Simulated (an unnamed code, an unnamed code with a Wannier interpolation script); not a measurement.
Rows from a G0W0 calculation on MgF2 (Sellaite) (unnamed code; G0W0 on PBE, plane waves, PAW; 4×4×6 mesh, 272 empty bands, screening to 150 eV), in eV. Spin-orbit coupling is left out.

```tsv
row	k	band	start	Σx	Σc at the solution	Vxc
A	Γ	v2	2.120	-32.276	5.226	-24.367
B	Γ	v5	1.222	-31.403	5.160	-23.431
C	Γ	c2	14.731	-5.705	-3.497	-10.839
D	Γ	v1	2.439	-32.474	5.352	-24.421
E	Γ	v4	1.717	-32.039	5.109	-24.231
F	Γ	c1	9.574	-7.492	-3.133	-12.103
```

**Question.** Give the quasiparticle energies and the shift of each level.

The quasiparticle equation reads E = start + Σx + Σc(E) − Vxc.

```tsv
row	E (eV)	shift (eV)
A	-0.562	−2.683
B	-1.590	−2.812
C	16.368	+1.637
D	-0.261	−2.701
E	-0.982	−2.699
F	11.053	+1.479
```

The gap over the computed points goes from 7.13 eV to 11.31 eV.

Limits: not at the basis limit.

Cost of the run (unnamed code, G0W0, PBE, MgF2, 6 atoms, k-mesh 4×4×6, cutoff 420 eV, 272 empty bands, screening cutoff 150 eV, contour deformation): 22 s of wall time on 1 × NVIDIA H100 80GB HBM3 (shared by up to 6 runs) with 3 threads of AMD EPYC 7R13 (Zen 3), shared host.

[Paths, hosts, dates, memory and timing lines, banners, echoed tables and standing remarks are left out of the program output.]

[Logs are printed without paths, hosts, clocks, repeated set-up lines and the standing remarks that a program may print on its own settings, such as how far it seeks lower states.]

[Runs of the session that timed out or met a known fault of the program may be left out.]

[Hosts, paths, dates, database ids (printed as entryN), source tags and the programs' standing remarks are cut or masked in the printed files.]
